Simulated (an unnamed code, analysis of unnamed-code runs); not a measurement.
## C_N in AlN (P6_3mc), charge 0

Aim: the structure, spin and electronic states of C_N in AlN (P6_3mc) with charge 0. The model is a cell of 96 host atoms with 1 N taken out and 1 C put in.

Main program and level: unnamed code; plane-wave PAW DFT, PBEsol; relaxation and single points of a defect supercell.

### 1. The starting structure

The cell holds 96 atoms: 48 Al, 47 N and 1 C. Cell: a = 10.787 Å, b = 10.787 Å, c = 9.967 Å, α = 90.0°, β = 90.0°, γ = 120.0°. It derives from AlN (space group P6_3mc). Nearest the centre at fractional (0.500, 0.667, 0.440): C82 at 0.00 Å, Al30 at 1.89 Å, Al77 at 1.89 Å, Al76 at 1.89 Å, Al73 at 1.90 Å, N33 at 3.07 Å, N80 at 3.07 Å, N45 at 3.07 Å.

Known beforehand: the electronic dielectric constant, (4.50, 4.50, 4.73), and the static one, (8.21, 8.21, 9.77), from a response run on this crystal (DFPT, PBEsol) at that run's own cell.

The cell's shortest repeat is 10.0 Å.

Spin is on, and the cell's moment is fixed at 1 μB.

### 2. Relaxing the atoms, PBEsol

Random displacements of about 0.05 Å break the site symmetry at the start, so that the relaxation can reach a distorted minimum if there is one. Forces are taken at the zone centre alone. The electron count is odd, so at least one spin is unpaired; this run locks the moment at 1 μB.

File q0_M1.relax_smeared/input.yaml:

```yaml
crystal:
  lattice:
    - [4.67072395, 2.69664373, 0.0]
    - [-4.67072395, 2.69664373, 0.0]
    - [0.0, 0.0, 4.9835286]
  atoms:
    - { symbol: Al, position: [0.0, 0.33333333, 0.4969995] }
    - { symbol: Al, position: [0.33333333, 0.0, 0.4969995] }
    - { symbol: Al, position: [0.66666667, 0.66666667, 0.4969995] }
    - { symbol: Al, position: [0.0, 0.66666667, 0.9969995] }
    - { symbol: Al, position: [0.33333333, 0.33333333, 0.9969995] }
    - { symbol: Al, position: [0.66666667, 0.0, 0.9969995] }
    - { symbol: "N", position: [0.0, 0.66666667, 0.3790005] }
    - { symbol: "N", position: [0.33333333, 0.33333333, 0.3790005] }
    - { symbol: "N", position: [0.66666667, 0.0, 0.3790005] }
    - { symbol: "N", position: [0.0, 0.33333333, 0.8790005] }
    - { symbol: "N", position: [0.33333333, 0.0, 0.8790005] }
    - { symbol: "N", position: [0.66666667, 0.66666667, 0.8790005] }
  supercell: [2, 2, 2]
  defects: [{ substitution: { at: 81, symbol: C } }]
basis:
  ecutwfc: 420
  xc_grid: 2
hamiltonian:
  xc: pbesol
kpoints:
  mp_grid: { grid: [1, 1, 1] }
magnetization:
  spin_polarized: true
  initial_magnetization: 1
  spin_locking: { lock_magnetization: hard }
scf:
  occupations: { method: fermi_dirac, width: 0.01 }
  max_iter: 80
output:
  forces: true
  charged_corrections: { epsilon: [4.5, 4.5, 4.73], static_epsilon: [8.21, 8.21, 9.77] }
relax:
  f_tol: 0.01
  max_steps: 80
  random_displacement: { amplitude: 0.05, seed: 7 }
checkpoint:
  write: "../q0_M1.relax_smeared.run"
  compress: false
  write_wavefunctions: true
  write_every: 100000
```

Run with:

```console
$ dft run input.yaml --threads 4 --pin off --max-ram 7536MiB --backend cpu --events-out ev --progress --plain --runs-dir out
```

Numbers of over 12 decimals in the logs are rounded to 6 here.

Log:

```text
[... repeated set-up lines and file paths are left out, and long positions are rounded to six places ...]
Engine: dft, aarch64-unknown-linux-gnu
Pseudopotentials: kind: paw
Pseudopotential: Al, paw, valence charge 3, recommended cutoff 420 eV (normal), Al.paw
Pseudopotential: N, paw, valence charge 5, recommended cutoff 420 eV (normal), N.paw
Pseudopotential: C, paw, valence charge 4, recommended cutoff 420 eV (normal), C.paw
Functional definition: PBEsol
  exchange = pbesol_x
  correlation = pbesol_c
Crystal: 96 atoms, lattice volume = 1004.303 Å³
Basis set: ecut = 420 eV, 19593 PW (Γ), exchange–correlation on 150×150×144 points (8 copies of the dense FFT grid, shifted against one another)
Bands: 288, of which v1, the nominal top of the filled ones, is band 192 counted from 1 (191 counted from 0)
Symmetry: 1 space group operations
k-points: 1
Non-local potential: Al, projectors of the file, l = 0: 2, l = 1: 2, l = 2: 1
Non-local potential: N, projectors of the file, l = 0: 2, l = 1: 2, l = 2: 1
Non-local potential: C, projectors of the file, l = 0: 2, l = 1: 2, l = 2: 1
PAW form: soft (Blöchl's): semilocal exchange-correlation on the pseudo side does not see the compensation charge
PAW frozen core: Al, regenerated for the run's functional, and the local potential with it (the file was generated under x = pbe(κ = 0.804, μ = 0.219515), c = pbe(β = 0.066725))
PAW frozen core: N, regenerated for the run's functional, and the local potential with it (the file was generated under x = pbe(κ = 0.804, μ = 0.219515), c = pbe(β = 0.066725))
PAW frozen core: C, regenerated for the run's functional, and the local potential with it (the file was generated under x = pbe(κ = 0.804, μ = 0.219515), c = pbe(β = 0.066725))
PAW one-centre angular grid: Al, 110 points (default); XC on 64 Gauss nodes
PAW one-centre angular grid: N, 110 points (default); XC on 64 Gauss nodes
PAW one-centre angular grid: C, 110 points (default); XC on 64 Gauss nodes
Initial density: superposition of atomic densities (chi_scale 0.1, normalization cell, long waves kept (reshape's long-wave potential 0.21 eV rms))
Starting moments: Σ|m| = 1 μB on 96 of 96 sites
Initial wavefunctions: pseudopotential atomic-orbital guess
Functional: x = pbesol(κ = 0.804, μ = 0.123457), c = pbesol(β = 0.046)
SCF iter   1: F=—  HF=-43413.292371 eV  |F-HF|=—  |Δ(HF+E_count)|=         —  Δρ=6.61e-2 (↑6.61e-2 ↓6.51e-2)  dr2=2.23e2  dr2_m=3.32e-2  M=1.000 μB ∫|m|=1.006 μB  β_m=0.30  ethr=3.10e-3  ⟨swp⟩=6.0  Hψ=2512  notcnv=0  defer=29
preconditioner: auto → Resta (q_TF=auto, 2.323 Å⁻¹)  ε∞=3.7  [insulator: Δε(μ)=0.147 eV  Ē_g=14.008 eV  σ=0.010 eV  W_gap=1.00  n_scr=210 (ndim 8)  ℏωp=22.9 eV  f_vac=0.000  D(μ)=0.13/eV (n_scr^D=0)  ε∞_Penn≈3.7]
spin=Collinear: Resta preconditioning applied to the charge; magnetization (m = ρ↑ − ρ↓) channel mixes plain (no charge-response kernel on spin).
SCF iter   2: F=—  HF=-43361.901375 eV  |F-HF|=—  |Δ(HF+E_count)|=    5.14e1  Δρ=3.24e-2 (↑3.24e-2 ↓3.18e-2)  dr2=5.49e1  dr2_m=1.52e-2  M=1.000 μB ∫|m|=1.024 μB  β_m=0.43  ethr=3.10e-3  ⟨swp⟩=3.0  Hψ=1069  notcnv=0  defer=174
SCF iter   3: F=—  HF=-43346.732599 eV  |F-HF|=—  |Δ(HF+E_count)|=    1.52e1  Δρ=1.51e-2 (↑1.33e-2 ↓1.51e-2)  dr2=4.89e0  dr2_m=1.34e-1  M=1.000 μB ∫|m|=1.103 μB  β_m=0.64  ethr=3.10e-3  ⟨swp⟩=4.0  Hψ=831  notcnv=0  defer=174
SCF iter   4: F=—  HF=-43346.013091 eV  |F-HF|=—  |Δ(HF+E_count)|=   7.20e-1  Δρ=7.15e-3 (↑5.68e-3 ↓7.15e-3)  dr2=1.89e0  dr2_m=2.52e-2  M=1.000 μB ∫|m|=1.075 μB  β_m=0.62  ethr=1.28e-3  ⟨swp⟩=2.0  Hψ=972  notcnv=0  defer=174
SCF iter   5: F=—  HF=-43345.792440 eV  |F-HF|=—  |Δ(HF+E_count)|=   2.21e-1  Δρ=1.26e-3 (↑1.05e-3 ↓1.26e-3)  dr2=4.47e-2  dr2_m=1.98e-3  M=1.000 μB ∫|m|=1.093 μB  β_m=0.65  ethr=4.94e-4  ⟨swp⟩=2.0  Hψ=954  notcnv=0  defer=174
SCF iter   6: F=—  HF=-43345.796669 eV  |F-HF|=—  |Δ(HF+E_count)|=   4.23e-3  Δρ=6.07e-4 (↑5.29e-4 ↓6.07e-4)  dr2=8.89e-3  dr2_m=5.30e-4  M=1.000 μB ∫|m|=1.094 μB  β_m=0.66  ethr=1.17e-5  ⟨swp⟩=2.0  Hψ=765  notcnv=0  defer=174
SCF iter   7: F=—  HF=-43345.798004 eV  |F-HF|=—  |Δ(HF+E_count)|=   1.34e-3  Δρ=2.21e-4 (↑1.76e-4 ↓2.21e-4)  dr2=1.12e-3  dr2_m=7.52e-5  M=1.000 μB ∫|m|=1.096 μB  β_m=0.72  ethr=2.32e-6  ⟨swp⟩=2.0  Hψ=746  notcnv=0  defer=174
SCF iter   8: F=—  HF=-43345.799288 eV  |F-HF|=—  |Δ(HF+E_count)|=   1.28e-3  Δρ=1.12e-4 (↑6.34e-5 ↓1.12e-4)  dr2=3.81e-4  dr2_m=1.59e-5  M=1.000 μB ∫|m|=1.096 μB  β_m=0.64  ethr=2.92e-7  ⟨swp⟩=2.0  Hψ=760  notcnv=0  defer=174
SCF iter   9: F=—  HF=-43345.799253 eV  |F-HF|=—  |Δ(HF+E_count)|=   3.47e-5  Δρ=3.46e-5 (↑2.13e-5 ↓3.46e-5)  dr2=3.97e-5  dr2_m=2.06e-6  M=1.000 μB ∫|m|=1.096 μB  β_m=0.77  ethr=9.96e-8  ⟨swp⟩=2.0  Hψ=697  notcnv=0  defer=174
SCF iter  10: F=—  HF=-43345.799251 eV  |F-HF|=—  |Δ(HF+E_count)|=   1.79e-6  Δρ=1.06e-5 (↑7.85e-6 ↓1.06e-5)  dr2=2.60e-6  dr2_m=1.58e-7  M=1.000 μB ∫|m|=1.096 μB  β_m=0.76  ethr=1.04e-8  ⟨swp⟩=2.0  Hψ=695  notcnv=0  defer=174
SCF iter  11: F=—  HF=-43345.799251 eV  |F-HF|=—  |Δ(HF+E_count)|=   1.73e-7  Δρ=9.11e-6 (↑3.60e-6 ↓9.11e-6)  dr2=1.16e-6  dr2_m=1.74e-7  M=1.000 μB ∫|m|=1.096 μB  β_m=0.75  ethr=6.53e-10  ⟨swp⟩=3.0  Hψ=1322  notcnv=0
SCF iter  12: F=—  HF=-43345.799251 eV  |F-HF|=—  |Δ(HF+E_count)|=   7.59e-8  Δρ=3.75e-6 (↑1.40e-6 ↓3.75e-6)  dr2=1.38e-7  dr2_m=3.91e-8  M=1.000 μB ∫|m|=1.096 μB  β_m=0.88  ethr=3.03e-10  ⟨swp⟩=3.0  Hψ=1114  notcnv=0
SCF iter  13: F=—  HF=-43345.799251 eV  |F-HF|=—  |Δ(HF+E_count)|=   4.81e-8  Δρ=3.69e-6 (↑1.03e-6 ↓3.69e-6)  dr2=1.83e-7  dr2_m=2.84e-8  M=1.000 μB ∫|m|=1.096 μB  β_m=0.82  ethr=3.61e-11  ⟨swp⟩=2.5  Hψ=1108  notcnv=0
SCF iter  14: F=-43345.799251 eV  HF=-43345.799251 eV  |F-HF|=1.68e-8  |Δ(HF+E_count)|=   8.40e-9  Δρ=7.34e-7 (↑6.20e-7 ↓7.34e-7)  dr2=2.11e-8  dr2_m=4.07e-10  M=1.000 μB ∫|m|=1.096 μB  ethr=3.61e-11  ⟨swp⟩=2.5  Hψ=1112  notcnv=0
SCF 1 converged in 14 iterations: F = -43345.799251 eV  dr2 = 2.11e-8
  greatest PAW one-centre occupation: 0.789 electrons in one spin orbital (limit 2), on the N atom at site 56 (counted from 0), in its partial waves of l = 0
relax step   1: F+E_penalty+E_count = -43345.79925105 eV  Δ(F+E_penalty+E_count) = +0.000e0 eV  max|allowed force component| = 2.513e0 eV/Å  Δτ_max = 0.0000 Å  (14 SCF iters, dr2 threshold 2.50e-6 eV, accepted)
[... the SCF cycles and remarks between the steps are left out from here to the last step ...]
relax step   2: F+E_penalty+E_count = -43347.84389531 eV  Δ(F+E_penalty+E_count) = -2.045e0 eV  max|allowed force component| = 1.202e0 eV/Å  Δτ_max = 0.0688 Å  (7 SCF iters, dr2 threshold 1.00e-4 eV, accepted)
relax step   3: F+E_penalty+E_count = -43348.51922826 eV  Δ(F+E_penalty+E_count) = -6.753e-1 eV  max|allowed force component| = 1.386e0 eV/Å  Δτ_max = 0.2000 Å  (7 SCF iters, dr2 threshold 9.03e-5 eV, accepted)
relax step   4: F+E_penalty+E_count = -43348.61180951 eV  Δ(F+E_penalty+E_count) = -9.258e-2 eV  max|allowed force component| = 7.223e-1 eV/Å  Δτ_max = 0.1594 Å  (7 SCF iters, dr2 threshold 1.00e-4 eV, accepted)
relax step   5: F+E_penalty+E_count = -43348.58817210 eV  Δ(F+E_penalty+E_count) = +2.364e-2 eV  max|allowed force component| = 4.363e-1 eV/Å  Δτ_max = 0.0872 Å  (7 SCF iters, dr2 threshold 1.00e-4 eV, rejected (line search))
relax step   6: F+E_penalty+E_count = -43348.64817678 eV  Δ(F+E_penalty+E_count) = -3.637e-2 eV  max|allowed force component| = 1.134e-1 eV/Å  Δτ_max = 0.0436 Å  (10 SCF iters, accepted)
relax step   7: F+E_penalty+E_count = -43348.64931506 eV  Δ(F+E_penalty+E_count) = -1.138e-3 eV  max|allowed force component| = 3.824e-2 eV/Å  Δτ_max = 0.0080 Å  (7 SCF iters, dr2 threshold 8.04e-7 eV, accepted)
relax step   8: F+E_penalty+E_count = -43348.64838767 eV  Δ(F+E_penalty+E_count) = +9.274e-4 eV  max|allowed force component| = 8.397e-2 eV/Å  Δτ_max = 0.0145 Å  (7 SCF iters, rejected (line search))
relax step   9: F+E_penalty+E_count = -43348.64990275 eV  Δ(F+E_penalty+E_count) = -5.877e-4 eV  max|allowed force component| = 1.732e-2 eV/Å  Δτ_max = 0.0065 Å  (7 SCF iters, accepted)
relax step  10: F+E_penalty+E_count = -43348.65002988 eV  Δ(F+E_penalty+E_count) = -1.271e-4 eV  max|allowed force component| = 1.151e-2 eV/Å  Δτ_max = 0.0033 Å  (6 SCF iters, accepted)
relax step  11: F+E_penalty+E_count = -43348.65021546 eV  Δ(F+E_penalty+E_count) = -1.856e-4 eV  max|allowed force component| = 1.146e-2 eV/Å  Δτ_max = 0.0084 Å  (8 SCF iters, accepted)
relax step  12: F+E_penalty+E_count = -43348.65028410 eV  Δ(F+E_penalty+E_count) = -6.864e-5 eV  max|allowed force component| = 1.801e-2 eV/Å  Δτ_max = 0.0066 Å  (7 SCF iters, accepted)
relax step  13: F+E_penalty+E_count = -43348.65030420 eV  Δ(F+E_penalty+E_count) = -2.010e-5 eV  max|allowed force component| = 6.214e-3 eV/Å  Δτ_max = 0.0037 Å  (6 SCF iters, dr2 threshold 3.21e-7 eV, accepted)
iter 1 solved again at ethr=1.37e-11 eV; its pass at ethr=3.10e-3 eV (dr2=5.26e-8 eV) is discarded
SCF iter   1: F=—  HF=-43348.650304 eV  |F-HF|=—  |Δ(HF+E_count)|=         —  Δρ=1.19e-6 (↑1.15e-6 ↓1.19e-6)  dr2=5.24e-8  dr2_m=3.67e-10  M=1.000 μB ∫|m|=1.107 μB  β_m=0.30  ethr=1.37e-11  ⟨swp⟩=1.0  Hψ=1604  notcnv=0  defer=174
SCF iter   2: F=-43348.650304 eV  HF=-43348.650304 eV  |F-HF|=5.28e-9  |Δ(HF+E_count)|=   9.06e-9  Δρ=5.96e-7 (↑5.75e-7 ↓5.96e-7)  dr2=1.24e-8  dr2_m=1.86e-10  M=1.000 μB ∫|m|=1.107 μB  ethr=1.37e-11  ⟨swp⟩=2.0  Hψ=967  notcnv=0
SCF 14 converged in 2 iterations: F = -43348.650304 eV  dr2 = 1.24e-8
relax step  14: F+E_penalty+E_count = -43348.65030422 eV  Δ(F+E_penalty+E_count) = -2.225e-8 eV  max|allowed force component| = 6.237e-3 eV/Å  Δτ_max = 0.0000 Å  (2 SCF iters, accepted)
NSCF: frozen V_eff on 1 k-points
the band table was solved once a step of the walk had ended and its energy, with any forces and stress, was formed, with the checks that follow a solve (2710 applications of the Hamiltonian). They found nothing against the state; [...]
SCF converged after 2 iterations
Magnetization: 1.0000 μB (192.0000 up, 191.0000 down)
Absolute magnetization: 1.1105 μB (∫|ρ↑−ρ↓|, with the PAW one-centre terms)
Spin contamination: 0.0022 ħ² per cell (⟨S²⟩ above its minimum at these occupations)
Per-site moments (μB) at R_I (Å): [(3.107105549530275e-5, 0.780083), (2.106214973548684e-5, 0.780170), (-0.000108045, 0.779756), [... 93 left out ...]
Free energy (F): -43348.650304 eV
Harris-Foulkes:  -43348.650304 eV  (|F-HF|=5.28e-9)
Internal energy: -43348.650304 eV  (E = F + TS)
E sigma→0 (E₀):  -43348.650304 eV
Fermi energy:    7.568844 (↑ 9.204024, ↓ 7.568844) eV
--- Per-component energies (eV) ---
  E_band       = 691.454028
  E_kinetic    = 7582.221898
  E_local      = -10608.681030  (includes V_loc(G=0)·N_el)
  E_nonlocal   = 2652.982388
  E_hartree    = 3656.311157
  E_xc         = -4821.293363
  E_vxc        = -5141.520319  (∫ρ·V_xc dr)
  E_paw        = -27704.879566  (= ΣΔE_a)
  E_vpaw       = -1106.175852  (= ΣTr[D̂ρ^β])
  E_aug_tail   = 0.004421  (compensation charges beyond the density's cutoff)
  E_ewald      = -14107.576628
  E_core_change = 2.260418  (= ΣΔE_core)
  E_smearing   = -0.000000  (= −TS)
  E_closure    = 0.000000  (closes the sum)
  Σ components = -43348.650304   (vs F -43348.650304, Δ=0.00e0)
--- Forces (eV/Å), atoms counted from 1 ---
  atom   1  Al     0.00013114     0.00145957    -0.00100473
  atom   2  Al    -0.00005835     0.00021212    -0.00097304
  [... 27 atoms left out ...]
  atom  30  Al    -0.00081429    -0.00127124     0.00260725
  [... 2 atoms left out ...]
  atom  33  N      0.00063215     0.00056233     0.00004860
  [... 39 atoms left out ...]
  atom  73  Al    -0.00139565     0.00062985     0.00013185
  [... 2 atoms left out ...]
  atom  76  Al    -0.00623697    -0.00283783     0.00064629
  atom  77  Al     0.00362148    -0.00323792     0.00208023
  [... 1 atom left out ...]
  atom  79  N      0.00063029     0.00101275    -0.00099720
  atom  80  N     -0.00032444     0.00043819    -0.00107096
  [... 1 atom left out ...]
  atom  82  C      0.00104636     0.00239860    -0.00577397
  [... 8 atoms left out ...]
  atom  91  N     -0.00243303     0.00175821     0.00173139
  atom  92  N      0.00277252     0.00125520     0.00246684
  [... 4 atoms left out ...]
  max |Σ_I F_I| component: 2.52e-4 eV/Å
--- Band table (eV) ---
  k-point 0 ↑: bands = ["-8.1145", "-7.2482", "-7.2235", "-7.1553", [... 280 left out ...] "17.2212", "17.2805", "17.5717", "17.7835"]
  k-point 0 ↓: bands = ["-8.1055", "-7.2331", "-7.2174", "-7.1530", [... 280 left out ...] "17.2376", "17.2989", "17.5978", "17.7999"]
--- Relaxed structure (14 steps of the walk, 12 accepted, 0 SCFs on fresh bases) ---
  F+E_penalty+E_count = -43348.65030422 eV   max|allowed force component| = 6.237e-3 eV/Å
  atoms:
    - { symbol: Al, position: [-0.000238, 0.166021, 0.248720] }
    - { symbol: Al, position: [0.166675, -0.000418, 0.248385] }
    [... 27 atoms left out ...]
    - { symbol: Al, position: [0.327119, 0.493438, 0.497452] }
    [... 2 atoms left out ...]
    - { symbol: N, position: [0.332767, 0.499010, 0.189146] }
    [... 39 atoms left out ...]
    - { symbol: Al, position: [0.499953, 0.666052, 0.244792] }
    [... 2 atoms left out ...]
    - { symbol: Al, position: [0.500055, 0.839149, 0.497795] }
    - { symbol: Al, position: [0.672904, 0.666374, 0.497527] }
    [... 1 atom left out ...]
    - { symbol: N, position: [0.499998, 0.833315, 0.189303] }
    - { symbol: N, position: [0.667189, 0.666241, 0.189190] }
    [... 1 atom left out ...]
    - { symbol: C, position: [0.500018, 0.666383, 0.448013] }
    [... 8 atoms left out ...]
    - { symbol: N, position: [0.500014, 0.834569, 0.690785] }
    - { symbol: N, position: [0.668198, 0.666303, 0.690584] }
    [... 4 atoms left out ...]
```

Elapsed: 2.8 min, on 4 threads of Arm Neoverse V2, shared host; peak memory 1.9 GiB.

Relaxation path:

```
step  energy less that of the first step (eV)  largest force component (eV/Å)
   1                                   0.0000                          2.5126
   2                                  -2.0446                          1.2021
   3                                  -2.7200                          1.3859
   4                                  -2.8126                          0.7223
   5                                  -2.7889                          0.4363
   6                                  -2.8489                          0.1134
   7                                  -2.8501                          0.0382
   8                                  -2.8491                          0.0840
   9                                  -2.8507                          0.0173
  10                                  -2.8508                          0.0115
  11                                  -2.8510                          0.0115
  12                                  -2.8510                          0.0180
  13                                  -2.8511                          0.0062
  14                                  -2.8511                          0.0062
```

Relaxation steps 5, 8 were tried and not accepted.

The atoms that moved most (Å, from the sites as typed, ahead of the random displacement, the mean shift of all atoms taken out):

```
atom      dx      dy      dz  length
 C82  -0.001   0.001   0.085   0.085
Al30   0.000  -0.067  -0.010   0.068
Al77   0.057   0.034  -0.009   0.067
Al76  -0.058   0.034  -0.007   0.067
 N84   0.026   0.033  -0.002   0.042
 N35  -0.015  -0.038  -0.002   0.041
 N59  -0.026   0.032  -0.001   0.041
 N12   0.015  -0.038  -0.002   0.041
```

The largest force component ends at 0.0062 eV/Å, within the tolerance of 0.01 eV/Å. The energy fell by 2.85 eV, counted from the randomly displaced start.

Neighbours of C82 at the end:

```
atom  distance (Å)
Al76         1.928
Al77         1.929
Al30         1.929
Al73         2.026
Al85         2.956
 N45         3.022
 N92         3.023
 N91         3.024
```

(Part 1 of 2 ends here.)

[Logs are printed without paths, hosts, clocks, repeated set-up lines and the standing remarks that a program may print on its own settings, such as how far it seeks lower states.]

[Hosts, paths, dates, database ids (printed as entryN), source tags and the programs' standing remarks are cut or masked in the printed files.]

[A defect's name tells the site on which it was built; relaxed atoms can leave that site.]

[For some hosts the program warned that the k-mesh of the response run may be too coarse for force constants and the static dielectric constant; such warnings are not shown here.]
